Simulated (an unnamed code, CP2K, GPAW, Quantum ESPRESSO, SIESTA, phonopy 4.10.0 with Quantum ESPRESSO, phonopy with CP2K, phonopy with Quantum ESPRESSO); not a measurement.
**YB6 (Pm-3m): frozen phonons in the unit cell**

Is this structure of YB6 (Pm-3m) stable at the zone centre, and do the programs agree?

Main program and level: Quantum ESPRESSO 7.5; DFT LDA, plane waves, GBRV ultrasoft pseudopotentials (first level).

Most raw output is cut from this account.

The database entry behind the starting cell differs from later determinations by our own check (about 0.3 % long, ideal inner coordinate), so it need not match the best structure at ambient conditions.

## 1. The structure

The structure is cubic, space group Pm-3m (No. 221). The conventional cell has a = 4.113 Å, b = 4.113 Å, c = 4.113 Å, α = 90.00°, β = 90.00°, γ = 90.00°. Nearest to Y lie 24 B at 3.03 Å. Nearest to B lie 6 B at 1.70 to 2.41 Å and 4 Y at 3.03 Å. Farther neighbours are not listed.

Structure file:

```cif
data_structure
_symmetry_space_group_name_H-M 'P 1'
_symmetry_Int_Tables_number 1
_cell_length_a 4.1130
_cell_length_b 4.1130
_cell_length_c 4.1130
_cell_angle_alpha 90.000
_cell_angle_beta 90.000
_cell_angle_gamma 90.000
_cell_volume 69.58
loop_
_atom_site_label
_atom_site_type_symbol
_atom_site_fract_x
_atom_site_fract_y
_atom_site_fract_z
_atom_site_occupancy
Y1 Y 0.00000 0.00000 0.00000 1
B2 B 0.20700 0.50000 0.50000 1
B3 B 0.50000 0.20700 0.50000 1
B4 B 0.79300 0.50000 0.50000 1
B5 B 0.50000 0.79300 0.50000 1
B6 B 0.50000 0.50000 0.20700 1
B7 B 0.50000 0.50000 0.79300 1
```

## 2. A probe with smearing

A cheap run with smearing and empty bands tells whether the crystal has a gap, which sets the smearing width and the k meshes later on.

This step: DFT LDA, scalar-relativistic, plane waves, PAW; PAW set soft_1 (unnamed code).

The input, input.yaml:

```yaml
crystal:
  lattice:
    - [4.113, 0.0, 0.0]
    - [0.0, 4.113, 0.0]
    - [0.0, 0.0, 4.113]
  atoms:
    - { symbol: "Y", position: [0.0, 0.0, 0.0] }
    - { symbol: B, position: [0.207, 0.5, 0.5] }
    - { symbol: B, position: [0.5, 0.207, 0.5] }
    - { symbol: B, position: [0.793, 0.5, 0.5] }
    - { symbol: B, position: [0.5, 0.793, 0.5] }
    - { symbol: B, position: [0.5, 0.5, 0.207] }
    - { symbol: B, position: [0.5, 0.5, 0.793] }
kpoints:
  mp_grid: { grid: [4, 4, 4] }
hamiltonian:
  xc: lda
  pseudopotentials: { kind: paw, paw: { folder: soft_1 }, xc_functional: pbe }
scf:
  occupations: { method: gaussian, width: 0.1 }
output:
  forces: true
  stress: true
  eigenvalues: true
```

The run is started by

```console
$ dft run input.yaml --threads 4 --pin off --max-ram 9216MiB --backend cpu --events-out ev --progress --plain --runs-dir out
```

Wall time 0.48 s (4 threads of Arm Neoverse V2, shared host); peak memory 0.29 GiB; 1.3 s of CPU time.

Numbers from this step:

| Property | Result |
| --- | --- |
| pressure | -6.298 GPa |
| volume per atom | 9.940 Å³ |
| gap on the k-mesh | 0 eV |

No gap opens on this mesh, so smearing is kept; the start stands at -6.3 GPa.

## 3. The level's own cell, Quantum ESPRESSO LDA

A level has its own equilibrium cell, which is sought here; levels that aren't relaxed below take the first one's cell. Plane waves with GBRV ultrasoft potentials: the basis doesn't move with the atoms and converges with the cutoff.

This step: DFT LDA, plane waves, GBRV ultrasoft pseudopotentials (Quantum ESPRESSO 7.5).

The input, relax.py:

```python
import os
import numpy as np
from ase.io import read, write
from ase.calculators.espresso import Espresso, EspressoProfile
from ase.constraints import FixSymmetry
from ase.optimize import BFGS
from ase.filters import FrechetCellFilter

def calculator(label):
    return Espresso(profile=EspressoProfile(command='mpirun -n 4 pw.x -nk 4', pseudo_dir=os.path.abspath('pseudo')), directory=label,
                    pseudopotentials={'Y': 'Y.upf', 'B': 'B.upf'}, kpts=(10, 10, 10),
                    input_data=dict(ecutwfc=54.0, ecutrho=324.0, occupations='smearing', smearing='fd', degauss=0.00735, conv_thr=1e-10,
                                    mixing_beta=0.7, electron_maxstep=200, tprnfor=True, tstress=True))

atoms = read('POSCAR')
atoms.set_constraint(FixSymmetry(atoms, symprec=1e-3))
atoms.calc = calculator('relax')
opt = BFGS(FrechetCellFilter(atoms), trajectory='relax.traj')
if not opt.run(fmax=0.002, steps=80):
    raise RuntimeError('relaxation not converged')
print('cell', atoms.cell.cellpar().round(4), 'volume per atom', round(atoms.get_volume() / len(atoms), 4))
```

The input, POSCAR:

```
Y  B 
 1.0000000000000000
     4.1130000000000004    0.0000000000000000    0.0000000000000000
     0.0000000000000000    4.1130000000000004    0.0000000000000000
     0.0000000000000000    0.0000000000000000    4.1130000000000004
 Y   B  
   1   6
Direct
  0.0000000000000000  0.0000000000000000  0.0000000000000000
  0.2070000000000000  0.5000000000000000  0.5000000000000000
  0.5000000000000000  0.2070000000000000  0.5000000000000000
  0.7929999999999999  0.5000000000000000  0.5000000000000000
  0.5000000000000000  0.7929999999999999  0.5000000000000000
  0.5000000000000000  0.5000000000000000  0.2070000000000000
  0.5000000000000000  0.5000000000000000  0.7929999999999999
```

The run is started by

```console
$ python relax.py
```

Relaxation path:

```
step  energy less that of the first step (eV)  largest force (eV/Å)  volume (Å³)
   1                                   0.0000                2.0116        69.58
   2                                  -0.1917                0.1244        69.42
   3                                  -0.2038                0.0554        69.18
   4                                  -0.2436                0.4504        67.89
   5                                  -0.2670                0.4070        66.74
   6                                  -0.2755                0.1047        66.10
   7                                  -0.2760                0.0097        66.12
   8                                  -0.2760                0.0000        66.14
```

```
conventional cell, symmetrised  before  after  change
                         a (Å)   4.113  4.044  -1.7 %
                         b (Å)   4.113  4.044  -1.7 %
                         c (Å)   4.113  4.044  -1.7 %
              volume (Å³/atom)    9.94   9.45  -4.9 %
```

The atoms that moved most (Å, as changes of fractional coordinates times the final cell):

```
atom      dx      dy      dz  length
  B2  -0.033   0.000   0.000   0.033
  B3   0.000  -0.033   0.000   0.033
  B6   0.000   0.000  -0.033   0.033
  B4   0.033   0.000   0.000   0.033
  B7   0.000   0.000   0.033   0.033
  B5   0.000   0.033   0.000   0.033
```

The relaxed structure:

```
Y B
1.0
     4.04418    0.00000    0.00000
     0.00000    4.04418    0.00000
     0.00000    0.00000    4.04418
Y B
1 6
Cartesian
  0.0000 0.0000 0.0000
  0.8045 2.0221 2.0221
  2.0221 0.8045 2.0221
  3.2397 2.0221 2.0221
  2.0221 3.2397 2.0221
  2.0221 2.0221 0.8045
  2.0221 2.0221 3.2397
```

Worked out from the results:

| Property | Result |
| --- | --- |
| volume per atom | 9.449 Å³ |

The cutoff is raised for this step, since the stress converges more slowly than the forces and a low one would shrink the cell.

## 4. Displaced cells, Quantum ESPRESSO LDA (own cell)

At the zone centre all cells move alike, so single atoms of the unit cell are moved, by 0.01 Å along the few directions that symmetry leaves unlike.

The input, forces.py:

```python
import os
import numpy as np
from ase.io import read, write
from ase.calculators.espresso import Espresso, EspressoProfile
from glob import glob

def calculator(label):
    return Espresso(profile=EspressoProfile(command='mpirun -n 4 pw.x -nk 4', pseudo_dir=os.path.abspath('pseudo')), directory=label,
                    pseudopotentials={'Y': 'Y.upf', 'B': 'B.upf'}, kpts=(10, 10, 10),
                    input_data=dict(ecutwfc=40.0, ecutrho=240.0, occupations='smearing', smearing='fd', degauss=0.00735, conv_thr=1e-10,
                                    mixing_beta=0.7, electron_maxstep=200, tprnfor=True, tstress=False))

forces = []
for name in sorted(glob('POSCAR-*')):
    atoms = read(name, format='vasp')
    atoms.calc = calculator(name.replace('POSCAR', 'disp'))
    forces.append(atoms.get_forces())
    print(name, 'energy', round(atoms.get_potential_energy(), 6), 'eV  largest force', round(float(abs(forces[-1]).max()), 5), 'eV/A', flush=True)
np.save('forces.npy', np.array(forces))
```

The input, POSCAR:

```
Y  B 
 1.0000000000000000
     4.0441768000000007    0.0000000000000000    0.0000000000000000
     0.0000000000000000    4.0441768000000007    0.0000000000000000
     0.0000000000000000    0.0000000000000000    4.0441768000000007
 Y   B  
   1   6
Direct
  0.0000000000000000  0.0000000000000000  0.0000000000000000
  0.1989178000000000  0.5000000000000000  0.5000000000000000
  0.5000000000000000  0.1989178000000000  0.5000000000000000
  0.8010822000000001  0.5000000000000000  0.5000000000000000
  0.5000000000000000  0.8010822000000001  0.5000000000000000
  0.5000000000000000  0.5000000000000000  0.1989178000000000
  0.5000000000000000  0.5000000000000000  0.8010822000000001
```

The input, displace.py:

```python
import phonopy
from phonopy.interface.calculator import read_crystal_structure, write_supercells_with_displacements

cell, info = read_crystal_structure('POSCAR', interface_mode='vasp')
ph = phonopy.Phonopy(cell, supercell_matrix=[1, 1, 1], primitive_matrix='P')
ph.generate_displacements(distance=0.01)
write_supercells_with_displacements('vasp', ph.supercell, ph.supercells_with_displacements)
ph.save('phonopy_disp.yaml')
print(len(ph.supercells_with_displacements), 'displaced supercells of', len(ph.supercell), 'atoms')
```

The run is started by

```console
$ python displace.py
$ python forces.py
```

The largest force components lie between 0.017 and 0.31 eV/Å. The forces are taken at 40 Ry, well under the cutoff of the relaxation, so they carry a larger basis error.

## 5. From forces to phonons, Quantum ESPRESSO LDA (own cell)

Forces over shifts give the constants, symmetry fills in the rest, and the drift of the forces is removed so that the acoustic modes vanish at Γ.

The input, phonons.py:

```python
import numpy as np
import phonopy

ph = phonopy.load('phonopy_disp.yaml', produce_fc=False, is_nac=False)
f = np.load('forces.npy')
ph.forces = f - f.mean(axis=1, keepdims=True)
ph.produce_force_constants()
ph.symmetrize_force_constants()
ph.run_qpoints([[0, 0, 0]])
print('THz', np.round(ph.qpoints.frequencies[0], 3))
ph.set_irreps([0, 0, 0], degeneracy_tolerance=0.05)
ph.show_irreps()
```

The run is started by

```console
$ python phonons.py
```

Worked out from the results:

```yaml
highest_optical_zone_centre_mode_no_lo_to_term: 1392 cm⁻¹
lowest_optical_zone_centre_mode: 110.6 cm⁻¹
```

No LO-TO term; unit eigenvectors of the mass-weighted matrix. Modes at Γ, with each element's share of the kinetic energy:

```
mode  frequency (cm⁻¹)  symmetry  Y %  B %
   1               0.0       T1u   58   42
   2               0.0       T1u   58   42
   3               0.0       T1u   58   42
   4             110.6       T1u   42   58
   5             110.6       T1u   42   58
   6             110.6       T1u   42   58
   7             531.1       T2u    0  100
   8             531.1       T2u    0  100
   9             531.1       T2u    0  100
  10             554.3       T1g    0  100
  11             554.3       T1g    0  100
  12             554.3       T1g    0  100
  13             737.4       T2g    0  100
  14             737.4       T2g    0  100
  15             737.4       T2g    0  100
  16             898.0       T1u    0  100
  17             898.0       T1u    0  100
  18             898.0       T1u    0  100
  19            1231.8        Eg    0  100
  20            1231.8        Eg    0  100
  21            1391.5       A1g    0  100
```

Displacements in mode 5 (110.6 cm⁻¹), the largest set to 1:
```
Y1   0.71 -0.12  0.58
B2  -1.00  0.16 -0.78
B3  -0.96  0.17 -0.78
B4  -1.00  0.16 -0.78
B5  -0.96  0.17 -0.78
B6  -0.96  0.16 -0.82
B7  -0.96  0.16 -0.82
```

Displacements in mode 12 (554.3 cm⁻¹), the largest set to 1:
```
Y1   0.00  0.00  0.00
B2   0.00  0.01 -0.20
B3  -0.01  0.00 -1.00
B4   0.00 -0.01  0.20
B5   0.01  0.00  1.00
B6   0.20  1.00  0.00
B7  -0.20 -1.00  0.00
```

The lowest optical mode at Γ lies at 111 cm⁻¹.

## 6. Relaxing the atoms, SIESTA LDA TZP

The cell is kept, and the atoms are brought to rest at this level, so that the force constants belong to its own geometry. Strictly confined atomic orbitals (TZP) keep the basis small; forces then carry an error of the basis and a ripple from the real-space grid.

This step: DFT LDA, numerical atomic orbitals (TZP), PseudoDojo norm-conserving pseudopotentials converted to PSML (SIESTA 5.4.2).

The input, relax.py:

```python
import os
import numpy as np
from ase.io import read, write
from ase.units import Rydberg
from ase.calculators.siesta import Siesta
from ase.calculators.siesta.parameters import Species
from ase.constraints import FixSymmetry
from ase.optimize import BFGS

def calculator(label):
    return Siesta(label='siesta', directory=label, command='mpirun -n 4 siesta < PREFIX.fdf > PREFIX.out', xc='PW92', basis_set='TZP',
                  energy_shift=0.005 * Rydberg, mesh_cutoff=800 * Rydberg, spin='non-polarized', pseudo_path=os.path.abspath('pseudo'), symlink_pseudos=True,
                  species=[Species(symbol=e, basis_set='TZP', pseudopotential=e + '.psml') for e in ['Y', 'B']],
                  fdf_arguments={'kgrid.MonkhorstPack': ['10 0 0 0.0', '0 10 0 0.0', '0 0 10 0.0'], 'SCF.DM.Tolerance': 1e-6, 'MaxSCFIterations': 200, 'SCF.MustConverge': True,
                                 'ElectronicTemperature': '0.1 eV', 'SCF.Mixer.Weight': 0.2, 'SCF.Mixer.History': 8, 'Diag.ParallelOverK': True,
                                 'Grid.CellSampling': ['0.5 0.5 0.0', '0.5 0.0 0.5', '0.0 0.5 0.5']})

atoms = read('POSCAR')
atoms.set_constraint(FixSymmetry(atoms, symprec=1e-3))
atoms.calc = calculator('relax')
opt = BFGS(atoms, trajectory='relax.traj')
if not opt.run(fmax=0.002, steps=80):
    raise RuntimeError('relaxation not converged')
print('cell', atoms.cell.cellpar().round(4), 'volume per atom', round(atoms.get_volume() / len(atoms), 4))
```

POSCAR is that of step 4.

The run is started by

```console
$ python relax.py
```

The run was cut off at its time limit.

The time allotted to this level ran out, so this level gives no phonons.

## 7. Relaxing the atoms, GPAW LDA dzp

The cell is kept, and the atoms are brought to rest at this level, so that the force constants belong to its own geometry. Atomic orbitals (dzp) on a grid make a smaller and less complete basis than plane waves.

This step: DFT LDA, scalar-relativistic, numerical atomic orbitals (dzp), GPAW PAW setups (GPAW 26.7.0).

The input, relax.py:

```python
import os
import numpy as np
from ase.io import read, write
from gpaw import GPAW, FermiDirac
from ase.constraints import FixSymmetry
from ase.optimize import BFGS

def calculator(label):
    return GPAW(mode='lcao', basis='dzp', h=0.14, xc='LDA', kpts={'size': (10, 10, 10), 'gamma': True},
                occupations=FermiDirac(0.1), convergence={'density': 1e-7}, maxiter=200, txt=label + '.txt')

atoms = read('POSCAR')
atoms.set_constraint(FixSymmetry(atoms, symprec=1e-3))
atoms.calc = calculator('relax')
opt = BFGS(atoms, trajectory='relax.traj')
if not opt.run(fmax=0.002, steps=80):
    raise RuntimeError('relaxation not converged')
print('cell', atoms.cell.cellpar().round(4), 'volume per atom', round(atoms.get_volume() / len(atoms), 4))
```

POSCAR is that of step 6.

The run is started by

```console
$ mpirun -n 4 gpaw python relax.py
```

The run was cut off at its time limit.

The time allotted to this level ran out, so this level gives no phonons.

## 8. Atoms to rest in the given cell, CP2K LDA DZVP-MOLOPT-SR-GTH

The cell is kept, and the atoms are brought to rest at this level, so that the force constants belong to its own geometry. Gaussian orbitals (DZVP-MOLOPT-SR-GTH) carry the states and a plane-wave grid the density; both limit the forces.

This step: DFT LDA, Gaussian and plane waves, DZVP-MOLOPT-SR-GTH basis, GTH pseudopotentials (CP2K 2026.2).

The input, relax.py:

```python
import os
import numpy as np
from ase.io import read, write
from ase.units import Rydberg
from ase.calculators.cp2k import CP2K
from ase.constraints import FixSymmetry
from ase.optimize import BFGS

INP = '''&FORCE_EVAL
 &DFT
  &XC
   &XC_FUNCTIONAL PADE
   &END
  &END
  &MGRID
   REL_CUTOFF 60
  &END
  &QS
   EPS_DEFAULT 1E-12
  &END
  &KPOINTS
   SCHEME MONKHORST-PACK 10 10 10
   GAMMA_CENTERED T
  &END
  &SCF
   EPS_SCF 2E-8
   SCF_GUESS ATOMIC
   ADDED_MOS 14
   &DIAGONALIZATION
   &END
   &MIXING
    METHOD BROYDEN_MIXING
    ALPHA 0.2
    NBUFFER 10
   &END
   &SMEAR
    METHOD FERMI_DIRAC
    ELECTRONIC_TEMPERATURE 1160
   &END
  &END
 &END
&END'''

def calculator(label):
    return CP2K(command='mpirun -n 4 cp2k.psmp -s', label=label, xc=None, basis_set='DZVP-MOLOPT-SR-GTH', basis_set_file='BASIS_MOLOPT',
                potential_file='GTH_POTENTIALS', pseudo_potential='GTH-PADE', cutoff=800 * Rydberg, max_scf=200,
                stress_tensor=False, print_level='MEDIUM', inp=INP)

atoms = read('POSCAR')
atoms.set_constraint(FixSymmetry(atoms, symprec=1e-3))
atoms.calc = calculator('relax')
opt = BFGS(atoms, trajectory='relax.traj')
if not opt.run(fmax=0.002, steps=80):
    raise RuntimeError('relaxation not converged')
print('cell', atoms.cell.cellpar().round(4), 'volume per atom', round(atoms.get_volume() / len(atoms), 4))
```

POSCAR is that of step 7.

The run is started by

```console
$ python relax.py
```

No atom moved by 0.005 Å in the relaxation.

The free energy falls by 0.0 meV an atom, and the optimiser's largest gradient ends at 4.0e-6 eV/Å.

[end of part 1 of 2]

[Host names and launcher messages were left out of these logs when they were recorded.]

[Logs are printed without paths, hosts, clocks, repeated set-up lines and the standing remarks that a program may print on its own settings, such as how far it seeks lower states.]

[Hosts, paths, dates, database ids (printed as entryN), source tags and the programs' standing remarks are cut or masked in the printed files.]
